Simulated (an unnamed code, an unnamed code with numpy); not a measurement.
# CdF2: the band gap under zero-point and thermal motion, part 4 of 5

Aim: by how much do lattice vibrations shift the gap of CdF2 at 0 K and on heating? The cell was relaxed beforehand at this level; its volume lies 4.9 % under that of the starting entry.

unnamed code; DFT LDA, scalar-relativistic, plane waves, PAW; PAW set soft_1.

So far, gap on the ground-state mesh (eV): step 2 (tighter thresholds) 2.99; step 3 (curvature at the band edges) 2.99; step 5 (phonons) 3.02. Also highest frequency (cm⁻¹): step 5 410.

### Step 8. Thermal line, sign -1

The mirror configuration, which cancels the odd orders.

input.yaml

```yaml
crystal:
  lattice:
    - [0.0, 7.9468328721, 7.9468328721]
    - [7.9468328721, 0.0, 7.9468328721]
    - [7.9468328721, 7.9468328721, 0.0]
  atoms:
    - { symbol: Cd, position: [-0.0039139297, 0.0039357434, 0.0027207945] }
    - { symbol: Cd, position: [0.3351478431, -0.0049464959, 0.0007827761] }
    - { symbol: Cd, position: [0.6676183658, -0.0013825563, 0.0042705453] }
    - { symbol: Cd, position: [0.0034024797, 0.3353875253, -0.0003930629] }
    - { symbol: Cd, position: [0.3409484096, 0.3350738182, -0.0034382971] }
    - { symbol: Cd, position: [0.6687922086, 0.3303840262, 0.0015919029] }
    - { symbol: Cd, position: [0.0028932361, 0.6600440425, 0.0060279401] }
    - { symbol: Cd, position: [0.3317793703, 0.6652085677, 0.0002573777] }
    - { symbol: Cd, position: [0.6660133516, 0.6704279633, -0.0015302549] }
    - { symbol: Cd, position: [-0.0012042607, 0.0017408674, 0.3363884564] }
    - { symbol: Cd, position: [0.3359204592, 0.0003086746, 0.3281412301] }
    - { symbol: Cd, position: [0.6734292911, -0.0046109476, 0.3361675898] }
    - { symbol: Cd, position: [-0.0002042675, 0.3317298612, 0.3337561583] }
    - { symbol: Cd, position: [0.327369091, 0.3362560004, 0.3351993362] }
    - { symbol: Cd, position: [0.6673946664, 0.3319296201, 0.335969702] }
    - { symbol: Cd, position: [-0.0057305037, 0.6762160752, 0.3381945017] }
    - { symbol: Cd, position: [0.3304646572, 0.6721950103, 0.32823308] }
    - { symbol: Cd, position: [0.6678818187, 0.6602751719, 0.3364481335] }
    - { symbol: Cd, position: [0.0060855931, -0.0014968466, 0.6606406166] }
    - { symbol: Cd, position: [0.3364880582, -0.005565998, 0.6586796521] }
    - { symbol: Cd, position: [0.6649633147, 0.0021050856, 0.6673882539] }
    - { symbol: Cd, position: [-0.0005756471, 0.3289433546, 0.6665219553] }
    - { symbol: Cd, position: [0.3335095544, 0.3351105927, 0.6673876901] }
    - { symbol: Cd, position: [0.6678931661, 0.336075771, 0.6597368942] }
    - { symbol: Cd, position: [-0.000397325, 0.6645451434, 0.6688148588] }
    - { symbol: Cd, position: [0.3298071779, 0.6696063568, 0.6636681487] }
    - { symbol: Cd, position: [0.6621436801, 0.6692523142, 0.6727404241] }
    - { symbol: F, position: [0.0759655385, 0.0921390065, 0.0807976492] }
    - { symbol: F, position: [0.4177483484, 0.0866946026, 0.0743432778] }
    - { symbol: F, position: [0.7493610421, 0.0870425584, 0.0824780229] }
    - { symbol: F, position: [0.0887722712, 0.425084181, 0.0733681114] }
    - { symbol: F, position: [0.4088936204, 0.4197557815, 0.0793857347] }
    - { symbol: F, position: [0.7480399641, 0.4151366924, 0.0857509346] }
    - { symbol: F, position: [0.0846481217, 0.7638624662, 0.0708148805] }
    - { symbol: F, position: [0.4217384821, 0.7537985446, 0.0797667903] }
    - { symbol: F, position: [0.7549898493, 0.729536945, 0.0945184906] }
    - { symbol: F, position: [0.0896939524, 0.079585749, 0.4173396573] }
    - { symbol: F, position: [0.4247726755, 0.0741120612, 0.4142391767] }
    - { symbol: F, position: [0.7453663946, 0.0844964633, 0.4202107125] }
    - { symbol: F, position: [0.0873698611, 0.4192036742, 0.4064282358] }
    - { symbol: F, position: [0.4117728605, 0.4173496223, 0.4186239188] }
    - { symbol: F, position: [0.7546291194, 0.4182175852, 0.4159501615] }
    - { symbol: F, position: [0.0749337571, 0.743318043, 0.4311573905] }
    - { symbol: F, position: [0.4143999286, 0.7486166381, 0.4182816918] }
    - { symbol: F, position: [0.7527913558, 0.7450745526, 0.4084518848] }
    - { symbol: F, position: [0.0748215769, 0.0702840963, 0.7617489199] }
    - { symbol: F, position: [0.4115226542, 0.07991157, 0.7495712563] }
    - { symbol: F, position: [0.7463006286, 0.0982082635, 0.7341776349] }
    - { symbol: F, position: [0.0740105614, 0.413606771, 0.7626370756] }
    - { symbol: F, position: [0.413563141, 0.421742678, 0.7448150352] }
    - { symbol: F, position: [0.7441340138, 0.4315058434, 0.7436119784] }
    - { symbol: F, position: [0.0782581005, 0.7493557504, 0.7493414736] }
    - { symbol: F, position: [0.4098057105, 0.747359306, 0.7481048117] }
    - { symbol: F, position: [0.7356010294, 0.7580379993, 0.7664586168] }
    - { symbol: F, position: [0.249630826, 0.2508335256, 0.2464487859] }
    - { symbol: F, position: [0.5834254597, 0.2362076204, 0.2575586428] }
    - { symbol: F, position: [0.9206908438, 0.2444986673, 0.2455257878] }
    - { symbol: F, position: [0.2462781835, 0.5834302576, 0.2516649928] }
    - { symbol: F, position: [0.5754647404, 0.5848475593, 0.2540783857] }
    - { symbol: F, position: [0.9182895617, 0.5780748831, 0.2563695625] }
    - { symbol: F, position: [0.2422708381, 0.9107489921, 0.2582750119] }
    - { symbol: F, position: [0.5934120135, 0.9040856852, 0.2502918745] }
    - { symbol: F, position: [0.9143007992, 0.9243315813, 0.256548049] }
    - { symbol: F, position: [0.2474441579, 0.2539609779, 0.5829939789] }
    - { symbol: F, position: [0.5769480281, 0.2527804424, 0.5841351772] }
    - { symbol: F, position: [0.9210877114, 0.248375019, 0.5774912623] }
    - { symbol: F, position: [0.2444791496, 0.5872797816, 0.5817211137] }
    - { symbol: F, position: [0.5851122804, 0.5881376418, 0.5799364106] }
    - { symbol: F, position: [0.920743148, 0.5785079123, 0.5886993379] }
    - { symbol: F, position: [0.2543955407, 0.9134050142, 0.5797015838] }
    - { symbol: F, position: [0.5892853211, 0.9051492271, 0.5821813898] }
    - { symbol: F, position: [0.9166648811, 0.9253217434, 0.5822401005] }
    - { symbol: F, position: [0.2703244071, 0.2457350175, 0.899243522] }
    - { symbol: F, position: [0.5915656425, 0.2462539993, 0.9135465862] }
    - { symbol: F, position: [0.9234120474, 0.2547386367, 0.9121950394] }
    - { symbol: F, position: [0.2430002918, 0.5866656339, 0.9098393728] }
    - { symbol: F, position: [0.5828452976, 0.5903084058, 0.9141152076] }
    - { symbol: F, position: [0.9191865131, 0.5901099929, 0.9166084507] }
    - { symbol: F, position: [0.2552246333, 0.9184663646, 0.9108790088] }
    - { symbol: F, position: [0.5768189781, 0.9107173949, 0.9255009684] }
    - { symbol: F, position: [0.8969321523, 0.9213943032, 0.9240007604] }
kpoints:
  mp_grid: { grid: [2, 2, 2] }
hamiltonian:
  xc: lda
  pseudopotentials: { kind: paw, paw: { folder: soft_1 }, xc_functional: pbe }
scf:
  occupations: { method: gaussian, width: 0.01 }
  n_extra_bands: 20
output:
  forces: true
  stress: true
  eigenvalues: true
  eigenstates:
    kpoints:
      - [0.249996514, 0.5, 0.749996514]
      - [0.5, 0.249996514, 0.749996514]
      - [0.249996514, 0.749996514, 0.5]
      - [0.0, 0.0, 0.0]
```

Run with:

```bash
$ dft run input.yaml --threads 4 --pin off --max-ram 10240MiB --backend cpu --events-out ev --progress --plain --runs-dir out
```

Numbers of over 12 decimals in the logs are rounded to 6 here.

The program printed:

```text
[...]
Crystal: 81 atoms, lattice volume = 1003.719 Å³
Basis set: ecut = 420 eV, 19603 PW (Γ)
Bands: 479, of which v1, the nominal top of the filled ones, is band 459 counted from 1 (458 counted from 0)
Symmetry: 1 space group operations
[...]
k-points: 8
[...]
k-point 0: bands = [... 455 lower, 6.7641, 6.8036, 6.8131, 6.8987, 9.7595, 12.5600, 12.6002, 12.6301, ... 16 higher]
  k-point 1: bands = [... 455 lower, 6.7837, 6.8039, 6.8607, 6.8860, 10.7251, 10.8223, 12.3859, 12.4029, ... 16 higher]
  k-point 2: bands = [... 455 lower, 6.7814, 6.8135, 6.8581, 6.9060, 10.7206, 10.8396, 12.3860, 12.4285, ... 16 higher]
  k-point 7: bands = [... 455 lower, 6.7878, 6.8086, 6.8454, 6.9153, 10.7195, 10.8399, 12.3707, 12.4186, ... 16 higher]
[key lines of the parts left out:]
SCF converged after 12 iterations
Free energy (F): -262071.433456 eV
Fermi energy:    8.355198 eV
P = ⅓ Tr σ = 0.9262 GPa (9.262 kbar)
```

The job ended after 8.4 min (4 threads of Arm Neoverse V1, shared host; peak memory 9 GiB; 32 min of CPU time).

Numbers from this step:

- free energy: -262071.4335 eV
- pressure: 0.9262 GPa
- energy per atom: -3235.4498 eV

From the run's Fermi level; bands 1 to 459 are filled. Levels at the listed points:

| k1 | k2 | k3 | band 457 (eV) | band 458 (eV) | band 459 (eV) | band 460 (eV) | band 461 (eV) | band 462 (eV) |
| --- | --- | --- | --- | --- | --- | --- | --- | --- |
| 0.25 | 0.5 | 0.75 | -1.51 | -1.477 | -1.412 | 2.817 | 2.874 | 2.969 |
| 0.5 | 0.25 | 0.75 | -1.504 | -1.478 | -1.421 | 2.822 | 2.858 | 2.956 |
| 0.25 | 0.75 | 0.5 | -1.509 | -1.461 | -1.427 | 2.815 | 2.879 | 2.947 |
| 0 | 0 | 0 | -1.552 | -1.542 | -1.456 | 1.404 | 4.205 | 4.245 |

The run ends at a pressure of 0.93 GPa, with forces up to 1.4 eV/Å.

### Step 9. The gap's renormalisation

Each thermal configuration displaces all atoms of the supercell along all modes at once, with r.m.s. amplitudes and random signs, and is paired with its mirror image. A pair's edges are averaged and taken against the cell at rest. Only the first pair of displaced runs is shown.

This step: DFT LDA, scalar-relativistic, plane waves, PAW; PAW set soft_1 (unnamed code with numpy post-processing).

Numbers from this step:

```
gap at rest                : 2.989 eV
modes left out             : 0
atoms                      : 81
zero point renormalisation : -139.8 meV
Fröhlich term left out     : -309.6 meV at 0 K: isotropic Froehlich term of the waves longer than the supercell, not in the shifts above
```

Fixed cell; edges from the mean electrostatic potential; means over the degenerate sets; no Froehlich term for waves longer than the supercell. Renormalisation, by row:

| T (K) | pairs of lines | gap shift (meV) | standard error (meV) | valence edge (meV) | conduction edge (meV) | potential energy (meV/atom) | harmonic value (meV/atom) | pressure change (GPa) |
| --- | --- | --- | --- | --- | --- | --- | --- | --- |
| 0 | 1 | -139.8 | - | 119.1 | -20.7 | 21.82 | 21.4 | 0.93 |
| 300 | 1 | -247.4 | - | 214.4 | -33 | 44.68 | 42.88 | 1.89 |

### Step 10. Another volume, V/V0 0.985

A slightly different volume, for the modes' and the gap's change with it.

This step: DFT LDA, scalar-relativistic, plane waves, PAW; PAW set soft_1 (unnamed code).

System of this step: CdF2. It takes space group Fm-3m (No. 225, cubic). The conventional cell has a = 5.271 Å, b = 5.271 Å, c = 5.271 Å, α = 90.00°, β = 90.00°, γ = 90.00°. Nearest to Cd lie 8 F at 2.28 Å. Nearest to F lie 4 Cd at 2.28 Å. Farther neighbours and most contacts between anions are not listed.

input.yaml

```yaml
crystal:
  lattice:
    - [0.0, 2.6356327882, 2.6356327882]
    - [2.6356327882, 0.0, 2.6356327882]
    - [2.6356327882, 2.6356327882, 0.0]
  atoms:
    - { symbol: Cd, position: [0.0, 0.0, 0.0] }
    - { symbol: F, position: [0.25, 0.25, 0.25] }
    - { symbol: F, position: [0.75, 0.75, 0.75] }
kpoints:
  mp_grid: { grid: [9, 9, 9] }
hamiltonian:
  xc: lda
  pseudopotentials: { kind: paw, paw: { folder: soft_1 }, xc_functional: pbe }
scf:
  occupations: { method: fixed }
output:
  forces: true
  stress: true
  eigenvalues: true
  write_density: true
  write_potential: true
  elf: true
  volumetric_format: npy
```

The program printed:

```text
[...]
Crystal: 3 atoms, lattice volume = 36.617 Å³
Basis set: ecut = 420 eV, 725 PW (Γ)
Bands: 21, of which v1, the nominal top of the filled ones, is band 17 counted from 1 (16 counted from 0)
Symmetry: 48 space group operations
[...]
k-points: 35 of 729
[...]
SCF iter   1: F=—  HF=-9711.903987 eV  |F-HF|=—  |Δ(HF+E_count)|=         —  Δρ=2.29e-1  dr2=1.64e1  ethr=3.10e-3  ⟨swp⟩=4.7  Hψ=2753  notcnv=0  defer=65
[...]
SCF iter   8: F=-9706.410714 eV  HF=-9706.410714 eV  |F-HF|=2.10e-8  |Δ(HF+E_count)|=   4.55e-7  Δρ=9.97e-6  dr2=2.86e-8  ethr=2.94e-10  ⟨swp⟩=7.6  Hψ=5289  notcnv=0
SCF 1 converged in 8 iterations: F = -9706.410714 eV  dr2 = 2.86e-8
[...]
SCF converged after 8 iterations
Free energy (F): -9706.410714 eV
[...]
Internal energy: -9706.410714 eV  (E = F + TS)
E sigma→0 (E₀):  -9706.410714 eV
Fermi energy:    7.012870 eV
[...]
--- Stress (GPa, compression-positive) ---
        1.978637       0.000000       0.000000
        0.000000       1.978637      -0.000000
       -0.000000       0.000000       1.978637
  P = ⅓ Tr σ = 1.9786 GPa (19.786 kbar)
--- Band table (eV; the first three rows and the last of 35) ---
  k-point 0: bands = [... 13 lower, 5.8430, 6.6591, 6.6591, 6.6591, 10.0851, 19.6377, 19.6377, 19.6377]
  k-point 1: bands = [... 13 lower, 5.7719, 6.5369, 6.6478, 6.6478, 10.5841, 19.0372, 19.8469, 19.8469]
  k-point 2: bands = [... 13 lower, 5.5402, 6.0402, 6.6488, 6.6488, 11.7504, 17.9872, 20.4109, 20.4109]
  k-point 34: bands = [... 13 lower, 5.0545, 5.6029, 6.2975, 7.0129, 15.2981, 17.7615, 19.2399, 19.3302]
```

The job ended after 0.86 s (4 threads; peak memory 0.3 GiB).

Numbers from this step:

```
free energy                         : -9706.4107 eV
pressure                            : 1.979 GPa
energy per atom                     : -3235.4702 eV
volume per atom                     : 12.21 Å³/atom
gap on the ground-state mesh        : 3.072 eV
direct gap on the ground-state mesh : 3.426 eV
```

Valence density in the ac plane of a cell with a along [110], b along [-110] and c along [001] of the cube at fractional y = 0.000, with atoms of Cd and F within 0.2 Å of it. It is the smooth field of the valence electrons, not physical close to the nuclei.

Ten even steps from '_' (0 e/Å³) to '@' (22 e/Å³), each cell a mean:
```
##--______________--##**..____________..**
::..______________..::..________________..
________::--..______________..----________
________::++::______________..====..______
________......________________....________
__________________________________________
__________________________________________
__________________________________________
__________________________________________
________::--..________________----________
________--++::______________..====..______
________......________________....________
==::______________::==--..____________..--
@@==______________==@@##::____________::##
```
Columns run along a (7.5 Å), rows up along c (5.3 Å), edges of the conventional cell, whose origin can differ from the input's. Atoms in or near the plane, at fractional coordinates: Cd at (0.00, 0.00), Cd at (0.50, 0.00), F at (0.25, 0.25), F at (0.75, 0.25), F at (0.25, 0.75), F at (0.75, 0.75).

Electrostatic potential energy in the ac plane of a cell with a along [110], b along [-110] and c along [001] of the cube at fractional y = 0.000, with atoms of Cd and F within 0.2 Å of it. With pseudopotentials it is smooth inside the atoms' cores, unlike the true potential.

Ten even steps from '0' (-32 eV) to '9' (14 eV), each cell a mean:
```
135899985312469999642
347876786434588668854
678720278767894004987
999700179999993003999
999842499999996227999
999998999999999889999
999999999999999999999
999999999999999999999
999976799999999669999
999820289999995005999
899600079988993003998
568842488655786226875
336898985333479889743
124899984211369999631
```
Columns run along a (7.5 Å; values clipped at the 3rd and 97th percentile), rows up along c (5.3 Å), edges of the conventional cell, whose origin can differ from the input's. Atoms in or near the plane, at fractional coordinates: Cd at (0.00, 0.00), Cd at (0.50, 0.00), F at (0.25, 0.25), F at (0.75, 0.25), F at (0.25, 0.75), F at (0.75, 0.75).

ELF in the ac plane of a cell with a along [110], b along [-110] and c along [001] of the cube at fractional y = 0.000, with atoms of Cd and F within 0.2 Å of it. It is the smooth field of the valence electrons, not physical close to the nuclei.

Values, 8 rows by 16 columns, each cell a mean:
```
0.60 0.34 0.16 0.36 0.42 0.22 0.26 0.53 0.60 0.34 0.16 0.36 0.42 0.22 0.26 0.53
0.18 0.13 0.50 0.75 0.69 0.66 0.21 0.16 0.18 0.13 0.50 0.75 0.69 0.66 0.21 0.16
0.03 0.12 0.54 0.74 0.74 0.67 0.24 0.03 0.03 0.12 0.54 0.74 0.74 0.67 0.24 0.03
0.01 0.03 0.12 0.24 0.26 0.16 0.04 0.01 0.01 0.03 0.12 0.24 0.26 0.16 0.04 0.01
0.01 0.04 0.20 0.40 0.44 0.30 0.09 0.01 0.01 0.04 0.20 0.40 0.44 0.30 0.09 0.01
0.04 0.13 0.59 0.74 0.69 0.71 0.27 0.05 0.04 0.13 0.59 0.74 0.69 0.71 0.27 0.05
0.26 0.17 0.41 0.72 0.74 0.58 0.17 0.23 0.26 0.17 0.41 0.72 0.74 0.58 0.17 0.23
0.74 0.41 0.16 0.21 0.24 0.13 0.29 0.63 0.74 0.41 0.16 0.21 0.24 0.13 0.29 0.63
```
Columns run along a (7.5 Å), rows up along c (5.3 Å), edges of the conventional cell, whose origin can differ from the input's. Atoms in or near the plane, at fractional coordinates: Cd at (0.00, 0.00), Cd at (0.50, 0.00), F at (0.25, 0.25), F at (0.75, 0.25), F at (0.25, 0.75), F at (0.75, 0.75).

### Step 11. Band edges at this volume, V/V0 0.985

input.yaml, the sections that differ from step 10:

```yaml
scf:
  occupations: { method: gaussian, width: 0.01 }
  n_extra_bands: 9
output:
  eigenvalues: true
  eigenstates: { kpoints: [[-0.250001162, 0.5, 0.249998838], [0.0, 0.0, 0.0]] }
checkpoint:
  read: start.run
  write: ck
  compress: false
  write_wavefunctions: false
  write_every: 100000
# crystal, kpoints, hamiltonian: as in step 10
```

The program printed:

```text
[...]
Crystal: 3 atoms, lattice volume = 36.617 Å³
Basis set: ecut = 420 eV, 725 PW (Γ)
Bands: 26, of which v1, the nominal top of the filled ones, is band 17 counted from 1 (16 counted from 0)
Symmetry: 48 space group operations
[...]
k-points: 35 of 729
[...]
SCF iter   2: F=-9706.410714 eV  HF=-9706.410714 eV  |F-HF|=3.72e-9  |Δ(HF+E_count)|=   7.02e-9  Δρ=5.50e-6  dr2=4.43e-9  ethr=8.32e-11  ⟨swp⟩=2.7  Hψ=2105  notcnv=0
SCF 1 converged in 2 iterations: F = -9706.410714 eV  dr2 = 4.43e-9
[...]
SCF converged after 2 iterations
Free energy (F): -9706.410714 eV
[...]
Internal energy: -9706.410714 eV  (E = F + TS)
E sigma→0 (E₀):  -9706.410714 eV
Fermi energy:    8.548906 eV
[...]
--- Band table (eV; the first three rows and the last of 35) ---
  k-point 0: bands = [... 13 lower, 5.8428, 6.6589, 6.6589, 6.6589, 10.0850, 19.6376, 19.6376, 19.6376, ... 5 higher]
  k-point 1: bands = [... 13 lower, 5.7717, 6.5367, 6.6476, 6.6476, 10.5840, 19.0372, 19.8469, 19.8469, ... 5 higher]
  k-point 2: bands = [... 13 lower, 5.5400, 6.0400, 6.6486, 6.6486, 11.7503, 17.9872, 20.4109, 20.4109, ... 5 higher]
  k-point 34: bands = [... 13 lower, 5.0544, 5.6027, 6.2973, 7.0127, 15.2981, 17.7615, 19.2399, 19.3302, ... 5 higher]
```

The job ended after 0.63 s (4 threads; peak memory 0.29 GiB; 1.6 s of CPU time).

From the run's Fermi level; bands 1 to 17 are filled. Levels at the listed points:

| k1 | k2 | k3 | band 15 (eV) | band 16 (eV) | band 17 (eV) | band 18 (eV) | band 19 (eV) | band 20 (eV) |
| --- | --- | --- | --- | --- | --- | --- | --- | --- |
| -0.25 | 0.5 | 0.25 | -3.2 | -2.288 | -1.507 | 6.855 | 9.722 | 10.35 |
| 0 | 0 | 0 | -1.89 | -1.89 | -1.89 | 1.536 | 11.09 | 11.09 |

At this level the gap is 3.07 eV on the k-mesh of the self-consistent run, which can miss the band edges.

(Continued in part 5 of 5.)

[Launcher and loader lines and one remark on files are left out of these logs.]

[Logs are printed without paths, hosts, clocks, repeated set-up lines and the standing remarks that a program may print on its own settings, such as how far it seeks lower states.]

[Hosts, paths, dates, database ids (printed as entryN), source tags and the programs' standing remarks are cut or masked in the printed files.]
